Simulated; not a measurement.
# V_Cs in CsCaF3 (Pm-3m), charge 0, part 2 of 2

Wanted: the geometry of V_Cs at charge 0 in CsCaF3 (Pm-3m), and the states that it brings. We take a cell of 60 host atoms with 1 Cs taken out.

Plane-wave PAW DFT, PBEsol; relaxation and single points of a defect supercell.

So far. Step 2 (Relaxing the atoms, PBEsol): After 100 cycles the residual stands at 0.13, against 0.23 at cycle 51 and a least value of 0.022. The cap of 100 cycles in the input ended the loop.

**4. Single point on the relaxed structure**

Level of this step: plane-wave PAW DFT, PBEsol; single point of a neutral defect supercell on the structure relaxed with PBEsol.

The relaxed structure is kept and the sampling changed to a 2×2×2 shifted mesh. This run also reports how far each state near the gap is spread, and the spin density at the nuclei.

The sampling is now a 2×2×2 shifted mesh.

File q0_M1.point/input.yaml:

```yaml
crystal:
  checkpoint: "../q0_M1.relax_smeared.run"
  host: checkpoint
basis:
  ecutwfc: 420
  xc_grid: 2
hamiltonian:
  xc: pbesol
kpoints:
  mp_grid: { grid: [2, 2, 2], shift: [0.5, 0.5, 0.5] }
magnetization:
  spin_polarized: true
  initial_magnetization: 1
  spin_locking: { lock_magnetization: hard }
scf:
  occupations: { method: fermi_dirac, width: 0.01 }
  max_iter: 100
output:
  forces: true
  eigenvalues: true
  charged_corrections:
    epsilon: 2.41
    static_epsilon: 9.75
    defect_position: [0.666667, 0.666667, 0.5]
  eigenstates: { localisation: true }
  populations: true
  efg: {}
checkpoint:
  read: "../q0_M1.relax_smeared.run"
  write: "../q0_M1.point.run"
  compress: false
  write_wavefunctions: false
  write_every: 100000
```

Command:

```console
$ dft run input.yaml --threads 4 --pin off --max-ram 7536MiB --backend cpu --events-out ev --progress --plain --runs-dir out
```

Numbers of over 12 decimals in the logs are rounded to 6 here.

The log of the run:

```text
[...]
crystal.checkpoint: the structure is that of <dir>, a `relax` run, at its step 4: its result, under pbesol at a charge of 0 e; 59 atoms read, 0 with a starting moment; crystal.structure_sha256 for this input is
Cs: output.efg is read without spin–orbit coupling, which moves field gradients at and beside such atoms by some per cent and up to a factor of two; PAW files take it under magnetization.noncollinear and magnetization.spin_orbit
[...]
Crystal: 59 atoms, lattice volume = 1088.937 Å³
Basis set: ecut = 420 eV, 21293 PW (Γ), exchange–correlation on 144×180×128 points (8 copies of the dense FFT grid, shifted against one another)
Bands: 295, of which v1, the nominal top of the filled ones, is band 236 counted from 1 (235 counted from 0)
Symmetry: 1 space group operations
[...]
k-points: 4 of 8 (time reversal used)
[...]
Stability of the state it starts from, as read at its close in the collinear treatment: not read negative (Ritz values of 1 − χ₀K, real part plus size of imaginary part, from 1.1 to 1.1, by its mixing steps under no symmetry); [...]
Starting moments: Σ|m| = 1 μB on 59 of 59 sites; this step starts from the density that it was given
[...]
iter 1 solved again at ethr=3.03e-6 eV; its pass at ethr=3.10e-3 eV (dr2=1.43e-2 eV) is discarded
SCF iter   1: F=—  HF=-111886.243287 eV  |F-HF|=—  |Δ(HF+E_count)|=         —  Δρ=1.26e-3 (↑2.20e-5 ↓1.26e-3)  dr2=1.36e-2  dr2_m=3.94e-3  M=1.000 μB ∫|m|=1.074 μB  β_m=0.30  ethr=3.03e-6  ⟨swp⟩=4.6  Hψ=18267  notcnv=0
[...]
spin=Collinear: Kerker preconditioning applied to the charge; magnetization (m = ρ↑ − ρ↓) channel mixes plain (no charge-response kernel on spin).
SCF iter   2: F=—  HF=-111886.242699 eV  |F-HF|=—  |Δ(HF+E_count)|=   5.88e-4  Δρ=5.40e-4 (↑1.69e-4 ↓5.40e-4)  dr2=2.92e-3  dr2_m=5.75e-4  M=1.000 μB ∫|m|=1.072 μB  β_m=0.28  ethr=2.88e-6  ⟨swp⟩=1.1  Hψ=2361  notcnv=0
[...]
SCF iter  21: F=-111886.244409 eV  HF=-111886.244409 eV  |F-HF|=4.95e-10  |Δ(HF+E_count)|=  5.82e-11  Δρ=2.97e-7 (↑9.45e-8 ↓2.97e-7)  dr2=1.20e-9  dr2_m=2.36e-10  M=1.000 μB ∫|m|=1.071 μB  ethr=1.68e-12  ⟨swp⟩=2.0  Hψ=3313  notcnv=0
SCF 1 converged in 21 iterations: F = -111886.244409 eV  dr2 = 1.20e-9
[...]
SCF converged after 21 iterations
[...]
Magnetization: 1.0000 μB (236.0000 up, 235.0000 down)
Absolute magnetization: 1.0712 μB (∫|ρ↑−ρ↓|, with the PAW one-centre terms)
[...]
Per-site moments (μB) at R_I (Å): [(0.00129671, 1.257012), (0.00128448, 1.256531), (0.000310348, 1.299742), [... 56 left out ...]
Free energy (F): -111886.244409 eV
[...]
Internal energy: -111886.222513 eV  (E = F + TS)
E sigma→0 (E₀):  -111886.233461 eV
Entropy (-TS):   -0.021896 eV (-0.371 meV/atom)
Fermi energy:    2.223469 (↑ 5.986172, ↓ 2.223469) eV
[...]
--- Forces (eV/Å), atoms counted from 1 ---
  atom   1  Cs    -0.00066344     0.00089709     0.00124495
  atom   2  Cs     0.00039106    -0.00141711    -0.00207194
  [... 27 atoms left out ...]
  atom  30  F      0.00140643    -0.00179510    -0.00284107
  [... 8 atoms left out ...]
  atom  39  F     -0.00033330    -0.00115676    -0.00235478
  [... 1 atom left out ...]
  atom  41  F     -0.00125606    -0.00213867    -0.00605419
  atom  42  F     -0.00007903     0.00105344     0.00143258
  [... 9 atoms left out ...]
  atom  52  F     -0.00123914     0.00017315     0.00189145
  atom  53  F     -0.00044032    -0.00163359     0.00251020
  [... 1 atom left out ...]
  atom  55  F      0.00018431    -0.00261560     0.00008353
  atom  56  F      0.00219829     0.00261118     0.00411720
  atom  57  F      0.00338588    -0.00053722     0.00165895
  [... 1 atom left out ...]
  atom  59  F     -0.00149085     0.00184297     0.00233867
  max |Σ_I F_I| component: 5.89e-6 eV/Å
--- PAW observables at the nuclei: V_zz in 10²¹ V/m², potentials from the cell's mean, atoms counted from 1 ---
  [... 58 lines on atoms farther from the defect left out ...]
  atom  30  F  V_zz =    +0.868005   η = 0.1057   by run symmetry: allowed
            electrostatic potential = -737.686012 V   contact ρ = 3109.262891 e/Å³   contact ρ_s (e/Å³): all electrons +0.006080, valence +0.063793
  [... 16 lines on atoms farther from the defect left out ...]
  atom  39  F  V_zz =    +0.785910   η = 0.6396   by run symmetry: allowed
[...]
atom  41  F  V_zz =    +0.786257   η = 0.4718   by run symmetry: allowed
[...]
atom  42  F  V_zz =    +0.799901   η = 0.5073   by run symmetry: allowed
[...]
atom  52  F  V_zz =    +0.794923   η = 0.6314   by run symmetry: allowed
[...]
atom  53  F  V_zz =    +0.796068   η = 0.6450   by run symmetry: allowed
[...]
atom  55  F  V_zz =    +0.802895   η = 0.4955   by run symmetry: allowed
[...]
atom  56  F  V_zz =    +0.786385   η = 0.4990   by run symmetry: allowed
[...]
atom  57  F  V_zz =    +0.800831   η = 0.8428   by run symmetry: allowed
[...]
atom  59  F  V_zz =    +0.853649   η = 0.1148   by run symmetry: allowed
[...]
--- Band table (eV; the first three rows and the last of 8) ---
[...]
[... further k-points left out ...]
--- Löwdin populations: 59 sites ---
  site symbol       q [e]    m [muB]
     0     Cs      8.1130     0.0009
     1     Cs      8.1130     0.0009
  [... 27 atoms left out ...]
    29      F      7.7462     0.0355
  [... 8 atoms left out ...]
    38      F      7.7445     0.0374
  [... 1 atom left out ...]
    40      F      7.7443     0.0377
    41      F      7.7450     0.0367
  [... 9 atoms left out ...]
    51      F      7.7449     0.0369
    52      F      7.7449     0.0368
  [... 1 atom left out ...]
    54      F      7.7451     0.0366
    55      F      7.7443     0.0377
    56      F      7.7448     0.0371
  [... 1 atom left out ...]
    58      F      7.7456     0.0364
  spilling = 0.008050 (of n_electrons = 471.000000)
```

It took 2.9 min on 4 threads of Intel Xeon 6975P-C (Granite Rapids), shared host; peak memory 6 GiB.

Under PBEsol at a 2×2×2 shifted mesh the largest force component on this structure is 0.01 eV/Å.

States next to the filling edge at the first k-point, on the run's own zero (eigenstates.tsv). The participation number counts the atoms that a state is spread over, of 59; bands count from 0.

```
spin  band  energy (eV)  occupation  participation  largest share on  share
down   230        2.175        0.99           27.9               F38   0.06
down   231        2.194        0.95           32.8               F55   0.06
down   232        2.206        0.85           32.5               F54   0.05
down   233        2.212        0.76           32.2               F56   0.05
down   234        2.214        0.73           31.6               F57   0.05
down   235        2.224        0.50           30.8               F41   0.06
down   236        9.966        0.00           45.1               F41   0.04
down   237       10.419        0.00           47.8               F39   0.03
down   238       10.787        0.00           47.3               F37   0.03
down   239       10.892        0.00           38.2               Cs3   0.06
down   240       10.952        0.00           40.9              Ca19   0.05
  up   230        2.129        1.00           34.3               F22   0.05
  up   231        2.139        1.00           34.8               F42   0.05
  up   232        2.152        1.00           28.6               F15   0.05
  up   233        2.155        1.00           31.3               F10   0.05
  up   234        2.159        1.00           33.2               F10   0.05
  up   235        2.165        1.00           31.3               F56   0.05
  up   236        9.959        0.00           44.8               F41   0.04
  up   237       10.412        0.00           47.7               F39   0.03
  up   238       10.780        0.00           47.1               F37   0.03
  up   239       10.890        0.00           38.1               Cs3   0.06
  up   240       10.951        0.00           41.7              Ca19   0.05
```

Löwdin populations of the atoms near the centre, and their excess over far atoms of the same element, which can also hold differences between inequivalent host sites (the log counts sites from 0):

```
atom  distance from the centre (Å)  electrons  excess
 F30                          3.30      7.746  -0.005
 F59                          3.30      7.746  -0.005
 F56                          3.30      7.744  -0.007
 F53                          3.31      7.745  -0.006
 F55                          3.31      7.745  -0.006
 F52                          3.31      7.745  -0.006
 F57                          3.31      7.745  -0.006
 F41                          3.31      7.744  -0.007
```

The atoms' spheres hold 0.98 of the 1 μB, none over 0.04 μB.

Contact couplings A = (2/3) μ0 ge μB gN μN ρs / (2S h), for each element's most abundant magnetic isotope:

```
atom  isotope  distance from the centre (Å)  contact spin density (e/Å³)  A (MHz)
 F43      19F                          5.51                      0.00708      4.4
 F44      19F                          5.52                      0.00705      4.4
Cs32    133Cs                          6.36                      -0.0499     -4.4
Cs31    133Cs                          6.36                      -0.0498     -4.4
 F37      19F                          5.51                      0.00690      4.3
 F51      19F                          5.50                      0.00685      4.3
Cs33    133Cs                          4.49                      -0.0483     -4.2
 F41      19F                          3.31                      0.00677      4.2
 F56      19F                          3.30                      0.00676      4.2
 F39      19F                          3.32                      0.00675      4.2
```

**5. A variation**

The first relaxation is repeated from another random start, with a change in its input.

File q0_M1.try0/input.yaml:

```yaml
crystal:
  lattice:
    - [8.98746522, 4.49373261, 0.0]
    - [-4.49373261, 4.49373261, 0.0]
    - [0.0, 0.0, 4.49373261]
  atoms:
    - { symbol: Cs, position: [0.0, 0.0, 0.0] }
    - { symbol: Cs, position: [0.33333333, 0.66666667, 0.0] }
    - { symbol: Cs, position: [0.66666667, 0.33333333, 0.0] }
    - { symbol: Ca, position: [0.0, 0.5, 0.5] }
    - { symbol: Ca, position: [0.33333333, 0.16666667, 0.5] }
    - { symbol: Ca, position: [0.66666667, 0.83333333, 0.5] }
    - { symbol: F, position: [0.16666667, 0.33333333, 0.5] }
    - { symbol: F, position: [0.5, 0.0, 0.5] }
    - { symbol: F, position: [0.83333333, 0.66666667, 0.5] }
    - { symbol: F, position: [0.16666667, 0.83333333, 0.5] }
    - { symbol: F, position: [0.5, 0.5, 0.5] }
    - { symbol: F, position: [0.83333333, 0.16666667, 0.5] }
    - { symbol: F, position: [0.0, 0.5, 0.0] }
    - { symbol: F, position: [0.33333333, 0.16666667, 0.0] }
    - { symbol: F, position: [0.66666667, 0.83333333, 0.0] }
  supercell: [1, 2, 2]
  defects: [{ vacancy: 47 }]
basis:
  ecutwfc: 420
  xc_grid: 2
hamiltonian:
  xc: pbesol
kpoints:
  mp_grid: { grid: [1, 1, 1], shift: [0.25, 0.25, 0.25] }
magnetization:
  spin_polarized: true
  initial_magnetization: 1
  spin_locking: { lock_magnetization: hard }
scf:
  occupations: { method: fermi_dirac, width: 0.05 }
  max_iter: 100
output:
  forces: true
  charged_corrections:
    epsilon: 2.41
    static_epsilon: 9.75
    defect_position: [0.666667, 0.666667, 0.5]
relax:
  f_tol: 0.02
  max_steps: 40
  random_displacement: { amplitude: 0.05, seed: 10067 }
```

The log of the run:

```text
[...]
Crystal: 59 atoms, lattice volume = 1088.937 Å³
Basis set: ecut = 420 eV, 21293 PW (Γ), exchange–correlation on 144×180×128 points (8 copies of the dense FFT grid, shifted against one another)
Bands: 295, of which v1, the nominal top of the filled ones, is band 236 counted from 1 (235 counted from 0)
Symmetry: 1 space group operations
k-points: 1
[...]
Starting moments: Σ|m| = 1 μB on 59 of 59 sites
[...]
SCF iter   1: F=—  HF=-111967.794204 eV  |F-HF|=—  |Δ(HF+E_count)|=         —  Δρ=9.27e-2 (↑9.07e-2 ↓9.27e-2)  dr2=3.43e2  dr2_m=1.47e-1  M=1.000 μB ∫|m|=1.072 μB  β_m=0.30  ethr=3.10e-3  ⟨swp⟩=10.0  Hψ=3364  notcnv=0  defer=40
[...]
SCF iter  24: F=-111885.745248 eV  HF=-111885.745256 eV  |F-HF|=7.69e-6  |Δ(HF+E_count)|=   1.69e-7  Δρ=2.52e-5 (↑7.90e-6 ↓2.52e-5)  dr2=9.01e-6  dr2_m=1.61e-6  M=1.000 μB ∫|m|=1.063 μB  ethr=2.12e-9  ⟨swp⟩=2.0  Hψ=1286  notcnv=0
SCF 1 converged in 24 iterations: F = -111885.745248 eV  dr2 = 9.01e-6
[...]
relax step   1: F+E_penalty+E_count = -111885.74524822 eV  Δ(F+E_penalty+E_count) = +0.000e0 eV  max|allowed force component| = 8.348e-1 eV/Å  Δτ_max = 0.0000 Å  (24 SCF iters, dr2 threshold 1.00e-5 eV, accepted)
[...]
relax step   2: F+E_penalty+E_count = -111886.25161909 eV  Δ(F+E_penalty+E_count) = -5.064e-1 eV  max|allowed force component| = 3.888e-1 eV/Å  Δτ_max = 0.1947 Å  (13 SCF iters, dr2 threshold 4.36e-5 eV, accepted)
[...]
[... 27 atoms left out ...]
  atom  30  F     -0.00111166    -0.00021723    -0.00025625
  [... 7 atoms left out ...]
  atom  38  F      0.00075512     0.00057874    -0.00030993
  atom  39  F     -0.00025322    -0.00073612    -0.00114379
  [... 2 atoms left out ...]
  atom  42  F     -0.00095639     0.00059703    -0.00089231
  [... 9 atoms left out ...]
  atom  52  F      0.00009475     0.00049511     0.00153436
  atom  53  F      0.00006718     0.00005957     0.00038818
  [... 1 atom left out ...]
  atom  55  F      0.00079423    -0.00032001     0.00016688
  atom  56  F     -0.00055389     0.00023938     0.00079764
  atom  57  F      0.00073846    -0.00088464     0.00042433
  [... 1 atom left out ...]
  atom  59  F      0.00090858     0.00111290     0.00030299
  max |Σ_I F_I| component: 1.58e-5 eV/Å
--- Band table (eV) ---
[...]
--- Relaxed structure (4 steps of the walk, 4 accepted, 0 SCFs on fresh bases) ---
  F+E_penalty+E_count = -111886.37681741 eV   max|allowed force component| = 4.023e-3 eV/Å
  atoms:
    - { symbol: Cs, position: [0.000494, 5.0335285327483874e-5, 0.000321] }
    - { symbol: Cs, position: [0.333331, 0.332869, 0.000221] }
    [... 27 atoms left out ...]
    - { symbol: F, position: [0.666109, 0.406276, 0.500242] }
    [... 7 atoms left out ...]
    - { symbol: F, position: [0.492926, 0.492631, 0.239309] }
    - { symbol: F, position: [0.840848, 0.840221, 0.239333] }
    [... 2 atoms left out ...]
    - { symbol: F, position: [0.840214, 0.579764, 0.239014] }
    [... 9 atoms left out ...]
    - { symbol: F, position: [0.492980, 0.492687, 0.761149] }
    - { symbol: F, position: [0.840793, 0.840206, 0.761246] }
    [... 1 atom left out ...]
    - { symbol: F, position: [0.493600, 0.753108, 0.761665] }
    - { symbol: F, position: [0.840171, 0.579817, 0.761380] }
    - { symbol: F, position: [0.014784, 0.753336, 0.500230] }
    [... 1 atom left out ...]
    - { symbol: F, position: [0.667597, 0.926488, 0.500290] }
[key lines of the parts left out:]
SCF converged after 12 iterations
Magnetization: 1.0000 μB (236.0000 up, 235.0000 down)
Free energy (F): -111886.376817 eV
Fermi energy:    2.310189 (↑ 6.109919, ↓ 2.310189) eV
```

Run time: 2 min. Hardware: 4 threads; peak memory 3.3 GiB.

The run converged with other settings, drawn as a test and not checked for convergence; the results below rest on the first set.

What was changed: wide smearing.

Its energy stands 0.122 eV below that of the sound run, in free energy, which holds the smearing's entropy term.

**6. Summary of results**

```yaml
charge: 0
total_moment: 1.00 μB, locked in the input
energy_gained_in_the_first_finished_relaxation_of_this_state_as_set_up: 0.64 eV, from the randomly displaced start
largest_displacement_from_the_ideal_sites: 0.14 Å
atoms_nearest_to_the_centre: F 3.30, F 3.30, F 3.30, F 3.31, F 3.31, F 3.31, F 3.31, F 3.31, F 3.31, F 3.32, F 3.32, F 3.32 Å
states_at_the_filling_edge: filled in part
```

At charge 0 the cell relaxes by 0.64 eV from its start (a figure that depends in part on that start) in its first finished relaxation; after the last one (PBEsol) atoms stand up to 0.14 Å from the ideal sites. place-levels (PBEsol) holds charge 0 at 1 μB, and puts (+1/0) at 0.00 eV (with band filling) and (0/−1) at 0.15 eV above the valence top, with a gap of 7.10 eV. The energy fell by 0.644 eV from the randomly displaced start; against the sites as typed, F58 ends farthest off, by 0.14 Å, once the mean shift is taken out. Under PBEsol at a 2×2×2 shifted mesh, some levels at the filling edge are filled in part, under a smearing of 0.01 eV. Under PBEsol the spin or a carrier reads as spread out; as far as it is, those hyperfine couplings shrink as the cell grows and aren't those of a centre alone. Fixed occupations did not converge here, and a width of 0.01 eV did. What this leaves open: the images are only 9.0 Å apart; PBEsol makes the gap too small and tends to spread out bound carriers; spin–orbit coupling, which can matter with heavy atoms, is left out.

[Logs are printed without paths, hosts, clocks, repeated set-up lines and the standing remarks that a program may print on its own settings, such as how far it seeks lower states.]

[Hosts, paths, dates, database ids (printed as entryN), source tags and the programs' standing remarks are cut or masked in the printed files.]

[A defect's name tells the site on which it was built; relaxed atoms can leave that site.]

[For some hosts the program warned that the k-mesh of the response run may be too coarse for force constants and the static dielectric constant; such warnings are not shown here.]
